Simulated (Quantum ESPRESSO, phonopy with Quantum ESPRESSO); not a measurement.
**ZrO2 (Cubic zirconia): from Born charge to LO-TO splitting**

Wanted: the LO mode of ZrO2 (Cubic zirconia) from the TO mode and the field response.

Main program and level: Quantum ESPRESSO 7.5; DFT LDA, scalar-relativistic, plane waves, PseudoDojo norm-conserving pseudopotentials.

The database entry behind the starting cell differs from later determinations by our own check (about 0.5 % short), so it need not match the best structure at ambient conditions.

**1. The relaxed structure**

It takes space group Fm-3m (No. 225, cubic). The conventional cell has a = 5.024 Å, b = 5.024 Å, c = 5.024 Å, α = 90.00°, β = 90.00°, γ = 90.00°. Nearest to Zr lie 8 O at 2.18 Å. Nearest to O lie 4 Zr at 2.18 Å. Farther neighbours and most contacts between anions are not listed.

Coordinates:

```xyz
3
Lattice="-2.5122 0.0000 2.5122 0.0000 2.5122 2.5122 -2.5122 2.5122 0.0000" Properties=species:S:1:pos:R:3 pbc="T T T"
Zr    0.0000    0.0000    0.0000
O    -3.7682    3.7682    3.7682
O    -1.2561    1.2561    1.2561
```

This is the cell after its relaxation at this level of theory, not the database cell from which that began.

**2. What the response run gave**

A linear-response run on the relaxed cell, with the response to an electric field; only its zone-centre results are used. Cutoff 84 Ry, k mesh 8×8×8.

What it wrote:

```text
[banners, grids, parts of the stress and lines that vanish by symmetry left out]
Program PHONON v.7.5
     Reading xml data from directory:

[...]
Exchange-correlation= PW
                           (   1   4   0   0   0   0   0)
[...]
(   3 q-points):
[...]
kinetic-energy cut-off    =      84.0000  Ry
     charge density cut-off    =     336.0000  Ry
     convergence threshold     =      1.0E-18
[...]
Exchange-correlation= PW
                           (   1   4   0   0   0   0   0)
[...]
q = (   0.0000000   0.0000000   0.0000000 )
     49 Sym.Ops. (with q -> -q+G )
     G cutoff =  767.2360  (  22219 G-vectors)     FFT grid: ( 40, 40, 40)
     number of k points=    29
[...]
Mode symmetry, O_h (m-3m)  point group:
[...]
Dielectric constant
[...]
End of electric fields calculation
          Dielectric constant in cartesian axis
          (       5.770386386      -0.000000000      -0.000000000 )
          (       0.000000000       5.770386386       0.000000000 )
          (      -0.000000000       0.000000000       5.770386386 )
          Effective charges (d Force / dE) in cartesian axis without acoustic sum rule applied (asr)
           atom    1  Zr    Mean Z*:        5.74223
      Ex  (        5.74223       -0.00000       -0.00000 )
      Ey  (       -0.00000        5.74223       -0.00000 )
      Ez  (       -0.00000       -0.00000        5.74223 )
           atom    2  O     Mean Z*:       -2.87101
      Ex  (       -2.87101       -0.00000        0.00000 )
      Ey  (       -0.00000       -2.87101        0.00000 )
      Ez  (        0.00000        0.00000       -2.87101 )
           atom    3  O     Mean Z*:       -2.87101
      Ex  (       -2.87101       -0.00000        0.00000 )
      Ey  (        0.00000       -2.87101        0.00000 )
      Ez  (        0.00000        0.00000       -2.87101 )
          Effective charges Sum: Mean:        0.00020
[...]
Effective charges (d Force / dE) in cartesian axis with asr applied:
           atom    1  Zr    Mean Z*:        5.74216
[...]
atom    2  O     Mean Z*:       -2.87108
[...]
atom    3  O     Mean Z*:       -2.87108
[...]
Representation #   1 modes #   1   2   3
[...]
End of self-consistent calculation
     Convergence has been achieved
     Representation #   2 modes #   4   5   6
[...]
End of self-consistent calculation
     Convergence has been achieved
     Representation #   3 modes #   7   8   9
[...]
End of self-consistent calculation
     Convergence has been achieved
[...]
Mode symmetry, D_3d (-3m)  point group:
[...]
Representation #   1 mode #   1
[...]
End of self-consistent calculation
     Convergence has been achieved
     Representation #   2 modes #   2   3
[...]
Convergence has been achieved
     Representation #   3 mode #   4
[...]
Convergence has been achieved
     Representation #   4 mode #   5
[...]
Convergence has been achieved
     Representation #   5 modes #   6   7
[...]
Convergence has been achieved
     Representation #   6 modes #   8   9
[...]
Convergence has been achieved
[...]
q = (    0.500000000  -0.500000000   0.500000000 )
[...]
freq (    1) =       3.822912 [THz] =     127.518602 [cm-1]
     freq (    2) =       3.822912 [THz] =     127.518602 [cm-1]
     freq (    3) =       8.046647 [THz] =     268.407255 [cm-1]
     freq (    4) =      12.288851 [THz] =     409.911930 [cm-1]
     freq (    5) =      12.288851 [THz] =     409.911930 [cm-1]
[...]
Mode symmetry, D_3d (-3m)  point group:
     freq (   1-   2) =        127.5  [cm-1]   --> E_u  L_3'
     freq (   3-   3) =        268.4  [cm-1]   --> A_2u L_2'
     freq (   4-   5) =        409.9  [cm-1]   --> E_u  L_3'
     freq (   6-   6) =        517.1  [cm-1]   --> A_2u L_2'
     freq (   7-   8) =        517.6  [cm-1]   --> E_g  L_3
     freq (   9-   9) =        595.9  [cm-1]   --> A_1g L_1
[...]
Mode symmetry, D_4h(4/mmm) point group:
[...]
Representation #   1 mode #   1
[...]
Convergence has been achieved
     Representation #   2 modes #   2   3
[...]
Convergence has been achieved
     Representation #   3 mode #   4
[...]
Convergence has been achieved
     Representation #   4 mode #   5
[...]
Convergence has been achieved
     Representation #   5 modes #   6   7
[...]
End of self-consistent calculation
     Convergence has been achieved
     Representation #   6 modes #   8   9
[...]
End of self-consistent calculation
     Convergence has been achieved
[...]
q = (    0.000000000  -1.000000000   0.000000000 )
[...]
freq (    2) =       4.189736 [THz] =     139.754564 [cm-1]
     freq (    3) =       4.189736 [THz] =     139.754564 [cm-1]
     freq (    4) =       9.624268 [THz] =     321.031012 [cm-1]
     freq (    5) =       9.624268 [THz] =     321.031012 [cm-1]
     freq (    6) =      10.798148 [THz] =     360.187450 [cm-1]
     freq (    7) =      16.923103 [THz] =     564.493956 [cm-1]
     freq (    8) =      16.923103 [THz] =     564.493956 [cm-1]
     freq (    9) =      20.821376 [THz] =     694.526334 [cm-1]
[...]
Mode symmetry, D_4h(4/mmm) point group:
     freq (   1-   1) =       -190.5  [cm-1]   --> B_1u X_2' M_2'
     freq (   2-   3) =        139.8  [cm-1]   --> E_u  X_5' M_5'
     freq (   4-   5) =        321.0  [cm-1]   --> E_g  X_5  M_5
     freq (   6-   6) =        360.2  [cm-1]   --> A_2u X_4' M_4'
     freq (   7-   8) =        564.5  [cm-1]   --> E_u  X_5' M_5'
     freq (   9-   9) =        694.5  [cm-1]   --> A_1g X_1  M_1

   JOB DONE.
```

```
                       quantity   value
             cell volume Ω (Å³)  31.708
                 mass of Zr (u)  91.224
                  mass of O (u)  15.999
     Born charge of Zr, raw (e)   5.742
      Born charge of O, raw (e)  -2.871
                             ε∞   5.770
ω(TO) after the sum rule (cm⁻¹)   265.0
```

**3. The calculation**

The charges must sum to zero over the cell; taking off their mean, 0.000 e, leaves Z* = 5.742 e on Zr. In the polar mode Zr moves against the two O, so the reduced mass is μ = 91.22 × 32.00 / 123.22 = 23.689 u.

A longitudinal wave builds up a field that adds to the restoring force: ω(LO)² = ω(TO)² + 4π Z*² / (μ Ω ε∞), in Hartree atomic units. With μ = 43182 electron masses and Ω = 213.98 bohr³ the second term is 7.7711e-06 Ha², or 374327 cm⁻² (1 Ha = 219474.6 cm⁻¹).

So ω(LO) = √(70214 + 374327) = 666.7 cm⁻¹, and by the Lyddane-Sachs-Teller relation ε₀ = ε∞ (ω(LO)/ω(TO))² = 36.53.

**4. Check against the program**

The analysis program adds the same non-analytic term to the full matrix, here for q along (1 0 0).

What it wrote:

```text
[banners, grids, parts of the stress and lines that vanish by symmetry left out]
[banner, memory and clock lines left out]
Program DYNMAT v.7.5

     Reading Dynamical Matrix from file x.dyn1
     ...Force constants read
     ...epsilon and Z* read

     Polarizability (A^3 units)
     multiply by 0.386081 for Clausius-Mossotti correction
        12.036806    0.000000   -0.000000
        -0.000000   12.036806    0.000000
        -0.000000    0.000000   12.036806

     IR activities are in (D/A)^2/amu units

# mode   [cm-1]    [THz]      IR
    1     -0.00   -0.0000    0.0000
    2      0.00    0.0000    0.0000
[...]
8    582.80   17.4719    0.0000
    9    666.74   19.9885   32.1126

[end of the log left out, with the tail of the file of modes that dynmat.x writes under the same name]
```

ε₀ comes from the program's run without a direction of q.

```
    quantity  by hand  program
ω(LO) (cm⁻¹)    666.7    666.7
          ε₀    36.53    36.53
```

**5. Results**

| Item | Value |
| --- | --- |
| TO mode | 265.0 cm⁻¹ |
| LO mode | 666.7 cm⁻¹ |
| static dielectric constant | 36.53 |

In words: The LO mode of ZrO2 (Cubic zirconia) lies at 667 cm⁻¹, 402 cm⁻¹ above the TO mode; the formula meets the program within 0.1 cm⁻¹, as it must for a cubic crystal with one polar mode. ω(LO)² − ω(TO)² goes with Z*²/ε∞: an error of 5 % in ε∞ would move the LO mode by 13.5 cm⁻¹, and semilocal functionals tend to overestimate ε∞. These are harmonic values at zero temperature, at the volume of this functional, for the structure held cubic; stability elsewhere in the zone is no part of this calculation.

Measured cost of this study's runs, whether or not they are used above (LDA, ZrO2, 3 atoms, k-mesh 8×8×8, cutoff 84 Ry), on shared hosts:

| program | run | q-mesh | hardware | runs | wall time |
| --- | --- | --- | --- | --- | --- |
| Quantum ESPRESSO's pw.x | SCF | – | 4 MPI ranks of AMD EPYC 9R45 (Zen 5) | 1 | 4.4 s |
| Quantum ESPRESSO's ph.x | phonons by linear response | 2×2×2 | 4 MPI ranks of AMD EPYC 9R45 (Zen 5) | 1 | 3.9 min |
| Quantum ESPRESSO's dynmat.x | zone-centre modes, IR and Raman | – | 1 thread of AMD EPYC 9R45 (Zen 5) | 2 | 0.59 to 0.61 s each |

Each time is that of one step. Some steps read the files of earlier runs, which need not all be listed here.

[Host names and launcher messages were left out of these logs when they were recorded.]

[Logs are printed without paths, hosts, clocks, repeated set-up lines and the standing remarks that a program may print on its own settings, such as how far it seeks lower states.]

[Hosts, paths, dates, database ids (printed as entryN), source tags and the programs' standing remarks are cut or masked in the printed files.]
